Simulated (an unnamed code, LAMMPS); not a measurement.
**47In2O3-53ZnO (mol %) with crystalline order left by the classical run (65 atoms): from LDA to hybrid functionals**

What does exact exchange change in 47In2O3-53ZnO (mol %) with crystalline order left by the classical run (65 atoms)?

Program: the unnamed code. Level of theory: Kohn-Sham DFT, PBE, PAW (set soft_2), plane waves. Results are calculated unless marked as measured.

Report form: the programs' logs are mostly left out.

## 1. The structure

The cell holds 65 atoms: 18 In, 10 Zn and 37 O. Cell: a = 9.494 Å, b = 9.494 Å, c = 9.494 Å, α = 90.0°, β = 90.0°, γ = 90.0°. 65 atoms (18 Sc, 10 Zn, 37 O) placed at random at 4.13 g/cm³, melted at 5000 K for 10 ps at fixed volume with the Morse and Coulomb pair potential with partial charges (Pedone, Malavasi, Menziani, Cormack and Segre, J. Phys. Chem. B 110, 11780 (2006)). Quenched from 5000 K to 300 K at 10 K/ps and fixed volume, held 10 ps at zero pressure, then minimised at fixed cell. Then Sc was replaced by In and the cell scaled by 1.027 (the potential has no terms for the new elements, so the cell is a start for a DFT relaxation).

Before any run, some limits are plain. The quench rate of 10 K/ps is orders of magnitude faster than experiment, which tends to freeze in extra defects. The starting topology of bonds comes from the classical model, and needn't be the one that DFT or experiment would give. Sampling is at Γ alone, for a cell whose shortest periodic width is 9 Å.

## 2. How the cell was made

A classical potential supplies the starting structure, since it reaches far longer times than DFT.

This step: classical MD, Morse and Coulomb pair potential with partial charges (Pedone, Malavasi, Menziani, Cormack and Segre, J. Phys. Chem. B 110, 11780 (2006)) (LAMMPS 22 Jul 2025 - Update 4).

in.lmp reads:

```
# melt-quench of Sc18Zn10O37
units metal
atom_style charge
boundary p p p
region box block 0 9.3798 0 9.3798 0 9.3798
create_box 3 box
mass 1 44.9559   # Sc
mass 2 65.3800   # Zn
mass 3 15.9990   # O
create_atoms 1 random 18 57950 NULL overlap 1.5 maxtry 2000
create_atoms 2 random 10 57957 NULL overlap 1.5 maxtry 2000
create_atoms 3 random 37 57964 NULL overlap 1.5 maxtry 2000
pair_style hybrid/overlay pedone 5.5 coul/long 8.0
pair_coeff * * coul/long
pair_coeff 1 3 pedone 0.000333 3.144445 3.200000 2.6   # Sc-O
pair_coeff 2 3 pedone 0.001221 3.150679 2.851850 1   # Zn-O
pair_coeff 3 3 pedone 0.042395 1.379316 3.618701 22   # O-O
set type 1 charge 1.8
set type 2 charge 1.2
set type 3 charge -1.2
kspace_style pppm 1.0e-4
neigh_modify delay 0 every 1 check yes
thermo_style custom step time temp pe press density
thermo_modify norm yes
timestep 0.002
thermo 100
min_style cg
minimize 1e-4 1e-4 200 2000
reset_timestep 0
velocity all create 5000 57951 mom yes dist gaussian
fix lim all nve/limit 0.05
fix lan all langevin 5000 5000 0.2 57952 zero yes
thermo 500
run 1000 post no
# [... 10 lines left out ...]
thermo 1666
fix md all npt temp 300 300 0.2 iso 0 0 2
run 5000 post no
unfix md
thermo 100
min_style cg
minimize 0 1e-3 2000 20000
write_dump all custom glass.dump id type xs ys zs modify sort id
```

On the command line:

```console
$ lmp -in in.lmp -log none -nocite
```

## 3. Plane-wave single point

This run is the reference for what follows, at a cutoff of 420 eV.

input.yaml reads:

```yaml
crystal:
  lattice:
    - [9.49404, 0.0, 0.0]
    - [0.0, 9.49404, 0.0]
    - [0.0, 0.0, 9.49404]
  atoms:
    - { symbol: In, position: [0.99815, 0.62864, 0.59188] }
    - { symbol: In, position: [0.70782, 0.14989, 0.40559] }
    - { symbol: In, position: [0.3083, 0.63876, 0.4192] }
    - { symbol: In, position: [0.19772, 0.1694, 0.08839] }
    - { symbol: In, position: [0.48591, 0.3256, 0.91898] }
    - { symbol: In, position: [0.44848, 0.99336, 0.94525] }
    - { symbol: In, position: [0.56726, 0.66486, 0.76771] }
    - { symbol: In, position: [0.44573, 0.31772, 0.25372] }
[... 53 atom lines left out ...]
    - { symbol: O, position: [0.22205, 0.00648, 0.92373] }
    - { symbol: O, position: [0.21475, 0.30524, 0.59408] }
    - { symbol: O, position: [0.6782, 0.33157, 0.27011] }
    - { symbol: O, position: [0.72273, 0.98293, 0.55984] }
kpoints:
  mp_grid: { grid: [1, 1, 1] }
hamiltonian:
  xc: pbe
scf:
  occupations: { method: fermi_dirac, width: 0.025 }
output:
  forces: true
  stress: true
  populations: true
  dos:
    method: { smearing: { sigma: 0.08 } }
    de: 0.1
    projected: { site_lists: { In: [In], O: [O], Zn: [Zn] } }
  eigenvalues: true
  write_density: true
  write_potential: true
  volumetric_format: npy
```

On the command line:

```console
$ dft run input.yaml --threads 4 --pin off --max-ram 8192MiB --backend cpu --events-out ev --progress --plain --runs-dir out
```

The job ended after 12 s (4 threads of Arm Neoverse V2, shared host; peak memory 1.2 GiB).

Numbers from this run:

| Property | Result |
| --- | --- |
| free energy | -154942.8399 eV |
| free energy per atom | -2383.7360 eV/atom |
| SCF cycles | 10 |
| pressure | 1.771 GPa |
| r.m.s. force component | 0.3073 eV/Å |
| longest force | 1.411 eV/Å |
| Fermi energy | 8.234 eV |
| gap (highest filled to lowest empty level) | 0.4611 eV |
| spilling of the projection | 0.004899 |

The r.m.s. force component of 0.31 eV/Å and the pressure of 1.8 GPa set the scale for the differences below.

## 4. Functional HSE06

HSE06 mixes in a quarter of exact exchange at short range, which counters self-interaction, at a higher cost.

This step: Kohn-Sham DFT, HSE06, PAW (set soft_2), plane waves (unnamed code).

input.yaml, as its differences from that of step 3:

```diff
@@ -10,3 +10,3 @@
 hamiltonian:
-  xc: pbe
+  xc: hse06
 scf:
@@ -22,4 +22 @@
   eigenvalues: true
-  write_density: true
-  write_potential: true
-  volumetric_format: npy
```

Run time: 3.4 min. Hardware: 4 threads; peak memory 2.8 GiB.

The program notes that the exchange threshold is loose for the stress and the SCF threshold is loose for the stress.

Forces differ from the reference by 101 meV/Å r.m.s., 33 % of their size; the pressure by -6.2 GPa and the gap by +1.5 eV. It took 3.4 min and 24 cycles; the reference's time can't be set against it, since the two runs asked for unlike analyses.

Numbers from this run:

* free energy: -155006.4337 eV
* free energy per atom: -2384.7144 eV/atom
* SCF cycles: 24
* pressure: -4.433 GPa
* r.m.s. force component: 0.2795 eV/Å
* longest force: 1.484 eV/Å
* Fermi energy: 7.854 eV
* gap (highest filled to lowest empty level): 1.971 eV
* spilling of the projection: 0.005138

Length of the force by element and coordination:

| element | coordination | atoms | mean length of the force (eV/Å) | spread | least | most |
| --- | --- | --- | --- | --- | --- | --- |
| In | all | 18 | 0.494 | 0.284 | 0.233 | 1.48 |
| In | 4 | 2 | 0.321 | 0.0771 | 0.244 | 0.398 |
| In | 5 | 6 | 0.438 | 0.165 | 0.242 | 0.695 |
| In | 6 | 10 | 0.562 | 0.339 | 0.233 | 1.48 |
| O | all | 37 | 0.413 | 0.166 | 0.145 | 0.775 |
| O | 3 | 7 | 0.299 | 0.132 | 0.175 | 0.577 |
| O | 4 | 26 | 0.448 | 0.162 | 0.203 | 0.775 |
| O | 5 | 4 | 0.390 | 0.149 | 0.145 | 0.549 |
| Zn | all | 10 | 0.396 | 0.219 | 0.186 | 0.946 |
| Zn | 4 | 4 | 0.515 | 0.255 | 0.290 | 0.946 |
| Zn | 5 | 5 | 0.270 | 0.110 | 0.186 | 0.479 |
| Zn | 6 | 1 | 0.552 | 0 | 0.552 | 0.552 |

Löwdin charges by element and coordination (they lack the spilled electrons, 0.046 e an atom on average):

| element | coordination | atoms | mean charge (e) | spread | least | most |
| --- | --- | --- | --- | --- | --- | --- |
| In | all | 18 | 1.22 | 0.0392 | 1.14 | 1.28 |
| In | 4 | 2 | 1.26 | 0.0218 | 1.24 | 1.28 |
| In | 5 | 6 | 1.23 | 0.0327 | 1.19 | 1.27 |
| In | 6 | 10 | 1.20 | 0.035 | 1.14 | 1.26 |
| O | all | 37 | -0.922 | 0.103 | -1.26 | -0.798 |
| O | 3 | 7 | -0.845 | 0.0453 | -0.952 | -0.805 |
| O | 4 | 26 | -0.932 | 0.103 | -1.26 | -0.798 |
| O | 5 | 4 | -0.991 | 0.0931 | -1.13 | -0.890 |
| Zn | all | 10 | 1.52 | 0.0168 | 1.48 | 1.54 |
| Zn | 4 | 4 | 1.51 | 0.0224 | 1.48 | 1.54 |
| Zn | 5 | 5 | 1.52 | 0.0111 | 1.50 | 1.53 |
| Zn | 6 | 1 | 1.53 | 0 | 1.53 | 1.53 |

States in the cell by windows of 1 eV, zero at the Fermi level; the larger projections on atomic orbitals stand beside the total:

| from (eV) | to (eV) | total | O p | Zn d | In d |
| --- | --- | --- | --- | --- | --- |
| -18 | -16 | 0.0 | 0.0 | 0.0 | 0.0 |
| -16 | -15 | 40.6 | 1.0 | 0.0 | 39.3 |
| -15 | -14 | 128.0 | 1.8 | 0.1 | 122.5 |
| -14 | -13 | 11.4 | 0.2 | 0.0 | 9.4 |
| -13 | -9 | 0.0 | 0.0 | 0.0 | 0.0 |
| -9 | -8 | 2.3 | 0.5 | 1.6 | 0.0 |
| -8 | -7 | 71.0 | 9.1 | 58.8 | 0.2 |
| -7 | -6 | 45.4 | 11.2 | 28.7 | 0.3 |
| -6 | -5 | 27.4 | 16.7 | 3.6 | 0.3 |
| -5 | -4 | 39.4 | 28.9 | 2.3 | 0.5 |
| -4 | -3 | 35.8 | 29.9 | 1.1 | 0.3 |
| -3 | -2 | 52.0 | 46.8 | 1.4 | 0.7 |
| -2 | -1 | 47.5 | 43.8 | 1.6 | 0.8 |
| -1 | 0 | 1.2 | 1.1 | 0.1 | 0.0 |
| 0 | 1 | 1.3 | 0.0 | 0.0 | 0.0 |
| 1 | 2 | 0.7 | 0.0 | 0.0 | 0.0 |
| 2 | 3 | 0.0 | 0.0 | 0.0 | 0.0 |
| 3 | 4 | 1.9 | 0.5 | 0.0 | 0.0 |
| 4 | 5 | 12.3 | 3.1 | 0.0 | 0.0 |

The curve was stored every 0.100 eV, coarse against its broadening of 0.08 eV, so these counts are rough.

Between -21 and -18 eV lie 74 more states.

The levels nearest the highest filled one (over half full), pooled over k-points and spins:

| level less the highest filled one (eV) | occupation |
| --- | --- |
| -0.341 | 2 |
| -0.287 | 2 |
| -0.262 | 2 |
| -0.199 | 2 |
| -0.107 | 2 |
| 0 | 2 |
| 1.97 | 0 |
| 4.89 | 0 |
| 5.22 | 0 |
| 5.31 | 0 |
| 5.45 | 0 |
| 5.56 | 0 |

## 5. Functional r2SCAN (500 eV)

The meta-GGA r2SCAN uses the kinetic energy density as well as the density and its gradient. Besides, the cutoff goes from 420 to 500 eV.

This step: Kohn-Sham DFT, r2SCAN, PAW (set soft_2), plane waves (unnamed code).

input.yaml, as its differences from that of step 4:

```diff
@@ -10,3 +10,3 @@
 hamiltonian:
-  xc: hse06
+  xc: r2scan
 scf:
```

Run time: 32 s. Hardware: 4 threads; peak memory 2.4 GiB; 2.1 min of CPU time.

Forces differ from the reference by 56 meV/Å r.m.s., 18 % of their size; the pressure by -5.9 GPa and the gap by +0.46 eV. It took 32 s and 11 cycles; the reference's time can't be set against it, since the two runs asked for unlike analyses.

## 6. Functional LDA

LDA has no gradient correction and tends to overbind.

This step: Kohn-Sham DFT, LDA, PAW (set soft_2), plane waves (unnamed code).

input.yaml, as its differences from that of step 5:

```diff
@@ -10,3 +10,3 @@
 hamiltonian:
-  xc: r2scan
+  xc: lda
 scf:
```

Run time: 11 s. Hardware: 4 threads; peak memory 1.1 GiB.

Forces differ from the reference by 105 meV/Å r.m.s., 34 % of their size; the pressure by -11 GPa and the gap by -0.096 eV.

## 7. Functional PBE0

PBE0 mixes in a quarter of exact exchange at all ranges.

This step: Kohn-Sham DFT, PBE0, PAW (set soft_2), plane waves (unnamed code).

input.yaml, as its differences from that of step 6:

```diff
@@ -10,3 +10,3 @@
 hamiltonian:
-  xc: lda
+  xc: pbe0
 scf:
```

Run time: 3.5 min. Hardware: 4 threads; peak memory 2.8 GiB.

Forces differ from the reference by 101 meV/Å r.m.s., 33 % of their size; the pressure by -6.4 GPa and the gap by +2.2 eV. It took 3.5 min and 24 cycles; the reference's time can't be set against it, since the two runs asked for unlike analyses.

## 8. Functional PBEsol

PBEsol restores the gradient expansion of exchange for slowly varying densities and usually gives shorter bonds in solids than PBE.

This step: Kohn-Sham DFT, PBEsol, PAW (set soft_2), plane waves (unnamed code).

input.yaml, as its differences from that of step 7:

```diff
@@ -10,3 +10,3 @@
 hamiltonian:
-  xc: pbe0
+  xc: pbesol
 scf:
```

Run time: 11 s. Hardware: 4 threads; peak memory 1.2 GiB; 41 s of CPU time.

Forces differ from the reference by 52 meV/Å r.m.s., 17 % of their size; the pressure by -5.7 GPa and the gap by -0.079 eV.

## 9. Functional B3LYP

B3LYP mixes in a fifth of exact exchange at all ranges, with LYP correlation.

This step: Kohn-Sham DFT, B3LYP, PAW (set soft_2), plane waves (unnamed code).

input.yaml, as its differences from that of step 8:

```diff
@@ -10,3 +10,3 @@
 hamiltonian:
-  xc: pbesol
+  xc: b3lyp
 scf:
```

Run time: 2.9 min. Hardware: 4 threads; peak memory 2.8 GiB.

Forces differ from the reference by 68 meV/Å r.m.s., 22 % of their size; the pressure by -1.6 GPa and the gap by +1.8 eV. It took 2.9 min and 22 cycles; the reference's time can't be set against it, since the two runs asked for unlike analyses.

## 10. Cost against change

Differences are against the plane-wave reference (Kohn-Sham DFT, PBE, PAW (set soft_2), plane waves), whose r.m.s. force component is 0.307 eV/Å. Times are for 4 threads of Arm Neoverse V2, shared host. The reference's time includes grids, which some other runs skip.

| run | Δ force, r.m.s. (meV/Å) | share of r.m.s. force (%) | Δ pressure (GPa) | Δ gap (eV) | cycles | time | host memory (GiB) |
| --- | --- | --- | --- | --- | --- | --- | --- |
| reference | - | - | - | - | 10 | 12 s | 1.2 |
| functional HSE06 | 101 | 33.0 | -6.20 | 1.51 | 24 | 3.4 min | 2.8 |
| functional r2SCAN (500 eV) | 55.6 | 18.1 | -5.94 | 0.461 | 11 | 32 s | 2.4 |
| functional LDA | 105 | 34.3 | -10.6 | -0.0962 | 11 | 11 s | 1.1 |
| functional PBE0 | 101 | 32.8 | -6.36 | 2.24 | 24 | 3.5 min | 2.8 |
| functional PBEsol | 52.2 | 17.0 | -5.74 | -0.0787 | 10 | 11 s | 1.2 |
| functional B3LYP | 68.1 | 22.2 | -1.64 | 1.84 | 22 | 2.9 min | 2.8 |

[end of part 1 of 2]

[Logs are printed without paths, hosts, clocks, repeated set-up lines and the standing remarks that a program may print on its own settings, such as how far it seeks lower states.]

[Hosts, paths, dates, database ids (printed as entryN), source tags and the programs' standing remarks are cut or masked in the printed files.]
